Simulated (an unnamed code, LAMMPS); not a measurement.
# Settings and their price: glassy 29BaO-71TiO2 (mol %) (65 atoms)

Density of this cell: 4.25 g/cm³. The cell holds 65 atoms: 7 Ba, 17 Ti and 41 O. Cell: a = 9.834 Å, b = 9.834 Å, c = 9.834 Å, α = 90.0°, β = 90.0°, γ = 90.0°. 65 atoms (7 Ba, 17 Ti, 41 O) placed at random at 4.42 g/cm³, melted at 4000 K for 10 ps at fixed volume with the Morse and Coulomb pair potential with partial charges (Pedone, Malavasi, Menziani, Cormack and Segre, J. Phys. Chem. B 110, 11780 (2006)). Quenched from 4000 K to 300 K at 10 K/ps and fixed volume, held 10 ps at zero pressure, then minimised at fixed cell.

Geometry: as in the input.

Reference run: Kohn-Sham DFT, PBE, PAW (set soft_2), plane waves (unnamed code), cutoff 420 eV, Γ point, fermi-dirac smearing of 0.05 eV.

```
r.m.s. force component                           : 0.6576 eV/Å
pressure                                         : 3.231 GPa
gap (highest filled to lowest empty level) : 2.585 eV
SCF cycles                                       : 12
time                                             : 13 s on 4 threads of Arm Neoverse V2, shared host
```

Q: Estimate how much each variant changes the results, and its time and memory.
- k-mesh 2×2×2
- cutoff 200 eV
- support functions high
- support functions medium
- functional PBEsol
- hamiltonian.dispersion = "d3bjatm"

Differences are against the plane-wave reference (Kohn-Sham DFT, PBE, PAW (set soft_2), plane waves), whose r.m.s. force component is 0.658 eV/Å. Energies are set beside the reference only for runs with its functional, potentials and electron count. The program adds a Pulay correction for the finite basis to its stress, so pressure follows the cutoff otherwise than in a code without one. Times are for 4 threads of Arm Neoverse V2, shared host. The reference's time includes grids, which some other runs skip.

| run | Δ force, r.m.s. (meV/Å) | share of r.m.s. force (%) | Δ energy (meV/atom) | Δ pressure (GPa) | Δ gap (eV) | cycles | time | host memory (GiB) |
| --- | --- | --- | --- | --- | --- | --- | --- | --- |
| reference | - | - | - | - | - | 12 | 13 s | 1.3 |
| k-mesh 2×2×2 | 26.6 | 4.05 | -1.19 | -0.0247 | -0.0235 | 11 | 1.7 min | 6.3 |
| cutoff 200 eV | 864 | 131 | 5588 | 12.4 | -0.0524 | 13 | 5.8 s | 0.63 |
| support functions high | 1.02 | 0.156 | -4.75 | -0.0196 | -1.0e-4 | 20 | 16 min | 13 |
| support functions medium | 1.24 | 0.188 | -4.61 | -0.0115 | -4.0e-4 | 14 | 2.3 min | 2.6 |
| functional PBEsol | 77.7 | 11.8 | - | -4.56 | -0.0182 | 12 | 12 s | 1.3 |
| hamiltonian.dispersion = "d3bjatm" | 8.03 | 1.22 | - | -2.05 | 0 | 12 | 13 s | 1.3 |

The change to functional PBEsol moves the forces by 78 meV/Å r.m.s. (12 %). Left aside here: hamiltonian.dispersion = "d3bjatm" (8.0 meV/Å). Among numerical settings the force difference runs from 1.0 meV/Å (support functions high) to 864 meV/Å (cutoff 200 eV). The tighter setting k-mesh 2×2×2 moves forces by 4.0 %, so the reference isn't converged in that respect. At 65 atoms the fastest of the runs at a preset level, support functions medium, takes roughly 10 times the time of plane waves (whose run also made extra analyses, so the like-for-like ratio is larger), in 14 SCF cycles against 12. In energy the support functions at preset levels lie below plane waves at 420 eV. Their grid holds more waves than that cutoff, so part of the difference is likely the reference's own basis error. 

[Logs are printed without paths, hosts, clocks, repeated set-up lines and the standing remarks that a program may print on its own settings, such as how far it seeks lower states.]

[Hosts, paths, dates, database ids (printed as entryN), source tags and the programs' standing remarks are cut or masked in the printed files.]
